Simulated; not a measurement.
# Angle-resolved view of the (100) face of fcc Rh (6-atom slab), part 3 of 3

How far below the vacuum do the levels of the (100) face of fcc Rh (6-atom slab) lie, and where along the normal do they sit?

DFT, LDA, plane-wave PAW, default files, scalar-relativistic (the session's first sound run).

So far, work function, upper face (eV): step 3 (relaxing the atoms) 5.47.

### Step 4. Bands by layer (continued)

Shapes are the site's partial DOS without matrix elements, which overweights lines from ligand s bands. Emission peaks, by row:

| line | energy (eV) | height (%) |
| --- | --- | --- |
| Rh L-beta2 | -2.65 | 100 |

Recipe: projected DOS times atomic cross section and asymmetry factor (unpolarised light, 54.7° from the beam), occupied states only, Fermi edge at 300 K, a Lorentzian width of 0.2 eV growing by 0.03 eV per eV of binding energy, and a resolution of 0.15 eV. Each atom is damped by exp[−depth/(λ cos θ)], θ = 75° from the normal, λ from the universal curve. Curves are cut 10 eV under the photon energy, above any shell that the free atom's threshold puts out of reach, or at the lower edge of the window: 9.8 eV at 21.2 eV, 9.8 eV at 150 eV, 9.8 eV at 400 eV, 9.8 eV at 1486.7 eV and 9.8 eV at 8047.8 eV. A star in tables and legends marks shells that hold the states left over by the projection (1.1 % of the filled ones), a stand-in for orbitals that the files don't project on. Matrix elements of the solid and inelastic losses aren't modelled, nor non-dipole terms, which matter above 3 keV.

How the area divides among the shells (%):

| shell | 21.2 eV | 150 eV | 400 eV | 1486.7 eV | 8047.8 eV |
| --- | --- | --- | --- | --- | --- |
| Rh 5s | 0.0 | 1.8 | 0.7 | 1.5 | 13.5 |
| Rh 4d | 99.9 | 98.1 | 99.3 | 98.4 | 86.1 |

Regions along c: top from 13.1 to 19.8 Å, middle from 9.4 to 13.1 Å.

States with weight above 0.08 nearest the zero at (½,0) of the zone, within the window kept, -7.9 to 0.8 eV (levels that the program groups as degenerate share a row):

| E (eV) | weight, total | weight, top | weight, middle |
| --- | --- | --- | --- |
| -5.81 | 2.00 | 0.65 | 0.69 |
| -5.42 | 2.00 | 0.83 | 0.33 |
| -4.86 | 2.00 | 0.78 | 0.44 |
| -4.23 | 2.00 | 0.62 | 0.75 |
| -2.78 | 2.00 | 0.62 | 0.75 |
| -1.07 | 2.00 | 0.81 | 0.38 |
| -0.83 | 2.00 | 0.49 | 1.02 |
| -0.05 | 2.00 | 0.92 | 0.15 |
| 0.44 | 2.00 | 0.59 | 0.81 |
| 0.46 | 2.00 | 0.63 | 0.74 |

States with weight above 0.08 nearest the zero at Γ of the zone, within the window kept, -7.9 to 0.8 eV (levels that the program groups as degenerate share a row):

| E (eV) | weight, total | weight, top | weight, middle |
| --- | --- | --- | --- |
| -1.11 | 1.00 | 0.29 | 0.41 |
| -0.96 | 1.00 | 0.34 | 0.32 |
| -0.94 | 1.00 | 0.44 | 0.12 |
| -0.68 | 2.00 | 0.56 | 0.87 |
| -0.39 | 1.00 | 0.23 | 0.55 |
| 0.12 | 1.00 | 0.36 | 0.28 |
| 0.13 | 1.00 | 0.19 | 0.63 |
| 0.34 | 2.00 | 0.91 | 0.17 |
| 0.55 | 1.00 | 0.48 | 0.04 |
| 0.65 | 1.00 | 0.38 | 0.25 |

States with weight above 0.08 nearest the zero at (0,½) of the zone, within the window kept, -7.9 to 0.8 eV (levels that the program groups as degenerate share a row):

| E (eV) | weight, total | weight, top | weight, middle |
| --- | --- | --- | --- |
| -3.29 | 2.00 | 0.55 | 0.90 |
| -3.07 | 2.00 | 0.76 | 0.48 |
| -2.89 | 2.00 | 0.83 | 0.34 |
| -2.68 | 2.00 | 0.87 | 0.26 |
| -1.97 | 2.00 | 0.59 | 0.83 |
| -1.63 | 2.00 | 0.76 | 0.48 |
| -0.66 | 2.00 | 0.48 | 1.04 |
| -0.09 | 2.00 | 0.65 | 0.69 |
| 0.21 | 2.00 | 0.91 | 0.19 |
| 0.62 | 2.00 | 0.65 | 0.70 |

States with weight above 0.08 nearest the zero at (½,½) of the zone, within the window kept, -7.9 to 0.8 eV (levels that the program groups as degenerate share a row):

| E (eV) | weight, total | weight, top | weight, middle |
| --- | --- | --- | --- |
| -3.29 | 2.00 | 0.55 | 0.90 |
| -3.07 | 2.00 | 0.76 | 0.48 |
| -2.89 | 2.00 | 0.83 | 0.34 |
| -2.68 | 2.00 | 0.87 | 0.26 |
| -1.97 | 2.00 | 0.59 | 0.83 |
| -1.63 | 2.00 | 0.76 | 0.48 |
| -0.66 | 2.00 | 0.48 | 1.04 |
| -0.09 | 2.00 | 0.65 | 0.69 |
| 0.21 | 2.00 | 0.91 | 0.19 |
| 0.62 | 2.00 | 0.65 | 0.70 |

The largest force component on a free atom is 0.018 eV/Å, so the atoms are at rest for these settings too. At the Fermi level the DOS is 7.74 states/eV a cell, and on the broadened curves Rh 4d holds 92 % of the total there.

### Step 5. With r²SCAN

This step: DFT, r2SCAN, plane-wave PAW, default files, scalar-relativistic.

The run is repeated with r²SCAN on the same cell, to see how much the levels hang on the functional.

The input, input.yaml:

```yaml
crystal:
  lattice:
    - [2.6839652093, 0.0, 0.0]
    - [-2.6839652093, 2.6839652093, 0.0]
    - [0.0, 0.0, 22.48925]
  atoms:
    - { symbol: Rh, position: [1.0, 1.0, 0.703393573] }
    - { symbol: Rh, position: [1.0, 0.5, 0.6247325629] }
    - { symbol: Rh, position: [1.0, 1.0, 0.542194604] }
    - { symbol: Rh, position: [1.0, 0.5, 0.457805396] }
    - { symbol: Rh, position: [1.0, 1.0, 0.3752674371] }
    - { symbol: Rh, position: [1.0, 0.5, 0.296606427] }
kpoints:
  mp_grid: { grid: [20, 20, 1] }
scf:
  occupations: { method: fermi_dirac, width: 0.05 }
  n_extra_bands: 8
hamiltonian:
  xc: r2scan
  pseudopotentials: { kind: paw }
output:
  forces: true
  write_potential: true
  volumetric_format: []
  eigenstates:
    kpoints:
      - [0.5, 0.0, 0.0]
      - [0.45833333, 0.0, 0.0]
      - [0.41666667, 0.0, 0.0]
      - [0.375, 0.0, 0.0]
      - [0.33333333, 0.0, 0.0]
      - [0.29166667, 0.0, 0.0]
      # [... 29 more points ...]
      - [0.05555556, 0.05555556, 0.0]
      - [0.02777778, 0.02777778, 0.0]
    e_range: [-8.0, 4.0]
    unfold:
      supercell_matrix: [[1, 0, 0], [0, 1, 0], [0, 0, 1]]
      layers:
        axis: 3
        edges: [0.118743, 0.416536, 0.416636, 0.583363, 0.583463, 0.881256]
```

Command:

```sh
$ dft run input.yaml --threads 4 --pin off --max-ram 12288MiB --backend cpu --events-out ev --progress --plain --runs-dir out
```

Numbers of over 12 decimals in the logs are rounded to 6 here.

The log of the run:

```text
[...]
Crystal: 6 atoms, lattice volume = 162.005 Å³
Basis set: ecut = 500 eV, 4055 PW (Γ), exchange–correlation on 80×120×720 points (64 copies of the dense FFT grid, shifted against one another)
Bands: 59, of which v1, the nominal top of the filled ones, is band 51 counted from 1 (50 counted from 0)
Symmetry: 16 space group operations
[...]
k-points: 66 of 400
[...]
SCF iter   1: F=—  HF=-38489.176401 eV  |F-HF|=—  |Δ(HF+E_count)|=         —  Δρ=9.70e-3  dr2=1.05e-1  dr2_τ=6.00e-2  ethr=1.77e-3  ⟨swp⟩=8.4  Hψ=16752  notcnv=0  defer=10
[...]
SCF iter   8: F=-38489.251240 eV  HF=-38489.251240 eV  |F-HF|=1.72e-8  |Δ(HF+E_count)|=   3.35e-7  Δρ=7.26e-6  dr2=7.45e-8  dr2_τ=4.59e-9  ethr=9.80e-11  ⟨swp⟩=13.8  Hψ=35426  notcnv=0
SCF 1 converged in 8 iterations: F = -38489.251240 eV  dr2 = 7.45e-8
[...]
SCF converged after 8 iterations
Free energy (F): -38489.251240 eV
[...]
Internal energy: -38489.191791 eV  (E = F + TS)
E sigma→0 (E₀):  -38489.221516 eV
Entropy (-TS):   -0.059449 eV (-9.908 meV/atom)
Fermi energy:    8.840956 eV
[...]
--- Forces (eV/Å), atoms counted from 1 ---
  atom   1  Rh     0.00000000     0.00000000     0.55402726
  atom   2  Rh     0.00000000     0.00000000    -0.08344467
  atom   3  Rh     0.00000000    -0.00000000    -0.18987829
  atom   4  Rh     0.00000000    -0.00000000     0.18987829
  atom   5  Rh     0.00000000     0.00000000     0.08344467
  atom   6  Rh     0.00000000     0.00000000    -0.55402726
  max |Σ_I F_I| component: 2.02e-28 eV/Å
--- Band table (eV; the first three rows and the last of 66) ---
  k-point 0: bands = [... 47 lower, 7.8339, 8.1665, 8.1665, 8.3893, 8.9205, 9.0960, 9.2187, 9.2187, ... 4 higher]
  k-point 1: bands = [... 47 lower, 7.8549, 7.9296, 8.0095, 8.5288, 8.7713, 8.9981, 9.2810, 9.3178, ... 4 higher]
  k-point 2: bands = [... 47 lower, 7.8268, 7.8633, 8.0031, 8.5489, 8.6541, 8.6993, 8.8458, 9.2280, ... 4 higher]
  k-point 65: bands = [... 47 lower, 9.3434, 9.6828, 9.6828, 9.8854, 9.8854, 10.3188, 10.3188, 13.1343, ... 4 higher]
```

Wall time 29 s (4 threads of Arm Neoverse V1, shared host); peak memory 1.2 GiB.

Numbers from this step:

| Property | Result |
| --- | --- |
| free energy | -38489.2512 eV |
| energy at zero smearing | -38489.2215 eV |
| smearing term TS | 0.05945 eV |
| Fermi energy | 8.841 eV |
| work function, upper face | 5.093 eV |
| work function, lower face | 5.093 eV |

A(k,E), total over k along the path and E. Zero: Fermi level.

Ten even steps from '_' (0.1 eV⁻¹) to '@' (10.2 eV⁻¹), each cell a mean:
```
**==::::::::::==------::....__..::::::....::::--==--------..
##**--::::::==##**====**++====++==--++**==----==##**====**==
==##++::::::======----==++++----====--::==::--++====----==++
--++**--::====--====--==::--==----++------==------++====--::
::--**++==****++--==++::--------==**----====++**++--==++::--
++--**##++--++##@@%%::--..__..::++##==::::==++**##@@##::--..
__::::##**++++==--====::::--::--**--++==----==++==--====..::
____::--**++======--==++++==++==--__--**========++==--++++==
____....====....::--++==::::::++..::----**##==::..::==++--::
::......::**++====**@@##++++**==::..--++--==##++====##@@##++
..::::::--++**++****##%%%%%%++----::::::==++++**++****##%%%%
____::++--::::--::----++%%@@**==::::__..==++::::--::----++%%
____::====....__..::..::----++------::----====..__..::..----
--==++++##==::........::....::++==++++====--................
..--..**%%==..__....::::------++--..::======::..__......::--
--::++++--==--::::--==::______==####**++++==++--::::--==::__
==++++--::--------==::::::::--++++++**##++--==------==::::::
****==....::==----------::::--....----....::--==----------::
====..____..::====::::------::______________..--==--::::----
::________............________________________..::....______
______________......____________________________......______
____________..________________________________..__..________
```
Columns: k along the path (Å⁻¹) from 0 to 6.61 (not evenly spaced); rows upwards: E (eV) from -7.7 to 1.08.

Peaks of A(k,E) at the labelled points: for each region the eleven nearest the zero at most, each over 6 % of that point's highest, and the highest may be left out; weight and spread sum the levels within three half widths or 0.3 eV, so near peaks share levels. Peaks of the spectral function, the first 40 of 145 rows:

| point | weight on | E (eV) | A (1/eV) | weight near the peak | rms spread of levels (eV) |
| --- | --- | --- | --- | --- | --- |
| (½,0) | total | -5.56 | 7.214 | 2 | 0 |
| (½,0) | total | -5.02 | 6.885 | 2 | 0 |
| (½,0) | total | -4.34 | 6.641 | 2 | 0 |
| (½,0) | total | -2.84 | 6.483 | 2 | 0 |
| (½,0) | total | -1.04 | 8.522 | 4 | 0.079 |
| (½,0) | total | -0.92 | 8.57 | 4 | 0.079 |
| (½,0) | total | -0.12 | 7.083 | 2 | 0 |
| (½,0) | total | 0.46 | 10.71 | 4 | 0.055 |
| (½,0) | total | 0.84 | 8.685 | 4 | 0.101 |
| (½,0) | total | 1.04 | 8.415 | 4 | 0.101 |
| (½,0) | top | -6.16 | 2.183 | 1.14 | 0.093 |
| (½,0) | top | -5.98 | 2.7 | 1.14 | 0.093 |
| (½,0) | top | -5.56 | 2.925 | 0.833 | 0 |
| (½,0) | top | -5.02 | 2.658 | 0.778 | 0 |
| (½,0) | top | -4.34 | 2.1 | 0.628 | 0 |
| (½,0) | top | -2.84 | 2.024 | 0.623 | 0 |
| (½,0) | top | -1.06 | 3.128 | 1.307 | 0.076 |
| (½,0) | top | -0.12 | 3.158 | 0.922 | 0 |
| (½,0) | top | 0.46 | 3.342 | 1.22 | 0.055 |
| (½,0) | top | 0.84 | 3.552 | 1 | 0.01 |
| (½,0) | middle | -6.56 | 3.2 | 0.913 | 0 |
| (½,0) | middle | -6.16 | 4.08 | 1.719 | 0.092 |
| (½,0) | middle | -6 | 3.054 | 1.719 | 0.092 |
| (½,0) | middle | -5.56 | 1.36 | 0.333 | 0 |
| (½,0) | middle | -5.02 | 1.569 | 0.444 | 0 |
| (½,0) | middle | -4.34 | 2.44 | 0.743 | 0 |
| (½,0) | middle | -2.84 | 2.432 | 0.753 | 0 |
| (½,0) | middle | -0.9 | 3.615 | 1.384 | 0.07 |
| (½,0) | middle | -0.12 | 0.765 | 0.155 | 0 |
| (½,0) | middle | 0.44 | 4.048 | 1.56 | 0.055 |
| (½,0) | middle | 1.04 | 6.5 | 2 | 0.01 |
| Γ | total | -3.2 | 10.31 | 3 | 0.003 |
| Γ | total | -2.76 | 7.082 | 2 | 0 |
| Γ | total | -1.8 | 9.585 | 3 | 0.029 |
| Γ | total | -1.44 | 5.484 | 3 | 0.115 |
| Γ | total | -1.18 | 9.022 | 5 | 0.155 |
| Γ | total | -1.04 | 8.911 | 4 | 0.089 |
| Γ | total | -0.68 | 7.971 | 3 | 0.105 |
| Γ | total | -0.46 | 5.079 | 3 | 0.105 |
| Γ | total | 0.38 | 9.744 | 5 | 0.129 |

The planar mean, electrostatic potential oscillates, so the rows of the table below give means over windows of 1.87 Å about each position, cut where the curve ends. Its maxima inside the range that stand out by 2 % of the span (Å: eV): 7.5: -5.33, 9.4: -3.92, 11.2: -3.30, 13.1: -3.92, 15.0: -5.33. Its minima: 6.6: -21.8, 8.5: -22.2, 10.2: -22.0, 12.2: -22.0, 14.0: -22.2, 15.9: -21.8.

From the Fermi level. Table of planar mean, electrostatic potential by z; means over each step:

| z (Å) | planar mean, electrostatic potential (eV) |
| --- | --- |
| 0.94 | 5.09 |
| 2.81 | 5.09 |
| 4.68 | 4.41 |
| 6.54 | -12.4 |
| 8.42 | -13.7 |
| 10.29 | -13.4 |
| 12.16 | -13.4 |
| 14.03 | -13.7 |
| 15.90 | -12.6 |
| 17.77 | 4.31 |
| 19.64 | 5.09 |
| 21.50 | 5.09 |

Levels are drawn here with a half width of 0.1 eV, so heights of A(k,E) don't compare between steps with other widths.

The two runs compared:

| quantity | this run | base run | difference |
| --- | --- | --- | --- |
| work function, upper face (eV) | 5.0929 | 5.4722 | -0.379 |
| work function, lower face (eV) | 5.0929 | 5.4722 | -0.379 |

One result that differs is the work function, upper face, 5.09 eV against 5.47 eV.

### Step 6. Other settings

This step: DFT, LDA, plane-wave PAW, default files, scalar-relativistic; changed: accuracy = "low", hamiltonian.hubbard = {"sites": [{"species": "Rh", "l": "d", "u_eff": 3.0}], "double_counting": "amf"}.

Other settings are tried.

input.yaml, the sections that differ from step 5:

```yaml
hamiltonian:
  xc: lda
  pseudopotentials: { kind: paw }
  hubbard: { sites: [{ species: Rh, l: d, u_eff: 3.0 }], double_counting: amf }
output:
  forces: true
  write_potential: true
  volumetric_format: []
  dos:
    projected: true
    de: 0.05
    e_range: [-30, 12]
    method: { smearing: { sigma: 0.15, scheme: gaussian } }
accuracy: low
# crystal, kpoints, scf: as in step 5
```

The log of the run:

```text
Rh: projections on atomic orbitals take those of the free atom [Ar 3d10] 4s2 4p6 4d8 5s1, of charge +0.00 (hamiltonian.pseudopotentials.projection_atoms); the dataset's partial waves leave at most 8.9e-6 of an orbital's norm unspanned inside its sphere
[...]
Crystal: 6 atoms, lattice volume = 162.005 Å³
Basis set: ecut = 420 eV, 3183 PW (Γ)
Bands: 59, of which v1, the nominal top of the filled ones, is band 51 counted from 1 (50 counted from 0)
Symmetry: 16 space group operations
[...]
k-points: 66 of 400
[...]
SCF iter   1: F=—  HF=-37672.837978 eV  |F-HF|=—  |Δ(HF+E_count)|=         —  Δρ=8.57e-2  dr2=1.22e1  ethr=3.10e-3  ⟨swp⟩=8.7  Hψ=16301  notcnv=0  defer=4
[...]
SCF iter  15: F=-37669.331220 eV  HF=-37669.331220 eV  |F-HF|=9.98e-9  |Δ(HF+E_count)|=   1.90e-9  Δρ=4.99e-6  dr2=3.11e-8  ethr=9.80e-11  ⟨swp⟩=10.0  Hψ=27703  notcnv=0
SCF 1 converged in 15 iterations: F = -37669.331220 eV  dr2 = 3.11e-8
[...]
SCF converged after 15 iterations
Free energy (F): -37669.331220 eV
[...]
Internal energy: -37669.272586 eV  (E = F + TS)
E sigma→0 (E₀):  -37669.301903 eV
Entropy (-TS):   -0.058634 eV (-9.772 meV/atom)
Fermi energy:    8.551395 eV
[...]
DFT+U double counting: amf (around mean field; hamiltonian.hubbard.double_counting)
--- Forces (eV/Å), atoms counted from 1 ---
  atom   1  Rh    -0.00000000     0.00000000    -0.01905011
  atom   2  Rh    -0.00000000     0.00000000     0.01153762
  atom   3  Rh    -0.00000000    -0.00000000    -0.19897244
  atom   4  Rh    -0.00000000    -0.00000000     0.19897244
  atom   5  Rh    -0.00000000     0.00000000    -0.01153762
  atom   6  Rh    -0.00000000     0.00000000     0.01905011
  max |Σ_I F_I| component: 1.04e-17 eV/Å
--- Band table (eV; the first three rows and the last of 66) ---
  k-point 0: bands = [... 47 lower, 7.5447, 7.9901, 7.9901, 8.0601, 8.5706, 8.6776, 9.0266, 9.0266, ... 4 higher]
  k-point 1: bands = [... 47 lower, 7.5816, 7.7197, 7.7582, 8.2637, 8.4433, 8.7922, 8.9350, 9.0388, ... 4 higher]
  k-point 2: bands = [... 47 lower, 7.5308, 7.6171, 7.7283, 8.2249, 8.4066, 8.4544, 8.6352, 8.9546, ... 4 higher]
  k-point 65: bands = [... 47 lower, 9.1477, 9.4079, 9.4079, 9.6961, 9.6961, 10.1054, 10.1054, 12.5336, ... 4 higher]
Occupation matrices written to <dir>
```

It took 19 s on 4 threads; peak memory 0.98 GiB.

Residual by cycle:

cycle, log10 residual and a bar from the least value:
```
        1        1.1 ##############################
        2        0.5 ############################
        4       -0.9 #######################
        5       -0.8 #######################
        6       -2.1 ###################
        7       -3.3 ###############
        9       -4.1 ############
       10       -5.0 #########
       11       -5.4 #######
       12       -5.7 ######
       14       -6.9 ##
       15       -7.5
```

The run finished with changed settings (accuracy = "low" and hamiltonian.hubbard); it serves as a test.

The two runs compared:

| quantity | this run | sound run | difference |
| --- | --- | --- | --- |
| smearing term TS (eV) | 0.058634 | 0.062998 | -0.00436 |
| Fermi energy (eV) | 8.5514 | 8.5834 | -0.0320 |
| gap by band count (eV) | -1.7908 | -1.7038 | -0.0870 |
| share of occupied states in no projected shell (of the occupied states in the window) | 0.0112 | 0.0114 | -2.0e-4 |
| DOS at the Fermi level (states/eV/cell) | 7.1684 | 7.7361 | -0.568 |
| work function, upper face (eV) | 5.5093 | 5.4722 | 0.0371 |
| work function, lower face (eV) | 5.5093 | 5.4722 | 0.0371 |

One result that differs is the gap by band count, -1.79 eV against -1.70 eV.

### Step 7. Summary of results

| Item | Value |
| --- | --- |
| work function | 5.47 eV |
| states held at the top | 0.55 eV at Γ (48 % on each face); -1.18 eV at Γ (49 % on each face) |
| Rh 4d centre of the filled part above −10 eV, from the plotted curve, layer 1 | -2.42 eV |
| Rh 4d centre of the filled part above −10 eV, from the plotted curve, layer 3 | -3.12 eV |
| Rh 4d centre of the filled part above −10 eV, from the plotted curve, middle | -3.12 eV |

The Fermi level of the (100) face of fcc Rh (6-atom slab) lies 5.47 eV below the vacuum. 2 levels of weight over 0.3 between −3.0 and 0.8 eV at the labelled points keep to the outer layers (over 36 % in the top region, under 6 % in the middle), as surface states do (in so thin a slab a quantum-well level with a node in the middle can look the same); of these the nearest to the zero is at 0.55 eV (Γ), an empty state that only inverse or two-photon photoemission would see. At 21.2 eV the valence spectrum has its highest listed peaks within 9.35 eV at 0.8 eV (Rh 4d), 1.7 eV (Rh 4d), 2.0 eV (Rh 4d), 2.9 eV (Rh 4d) and 4.2 eV (Rh 4d). At 1486.7 eV the valence spectrum has its highest listed peaks within 9.35 eV at 0.8 eV (Rh 4d), 1.7 eV (Rh 4d), 2.9 eV (Rh 4d), 4.2 eV (Rh 4d) and 5.2 eV (Rh 4d). The shell named is the one with most of the intensity, cross sections included, not always the one with most states there. In the main run, from 1486.7 eV towards hard X-rays the Rh 5s share grows by 12 points, as its cross section falls more slowly with photon energy than those of the shells it gains on. With r²SCAN, the work function moves from 5.47 to 5.09 eV. Small or evenly spaced maxima in the DOS and spectra can be ripples of the k-mesh or the slab's few quantum-well levels. The slab's own atoms span 9.1 Å, so bulk bands appear as a few quantum-well levels, and states of the two faces can mix.

[Logs are printed without paths, hosts, clocks, repeated set-up lines and the standing remarks that a program may print on its own settings, such as how far it seeks lower states.]

[Hosts, paths, dates, database ids (printed as entryN), source tags and the programs' standing remarks are cut or masked in the printed files.]

[Maps of the electrostatic potential energy from the program leave out the sawtooth potential of an applied field or a dipole correction, so their vacuum need not be flat; work functions include it.]
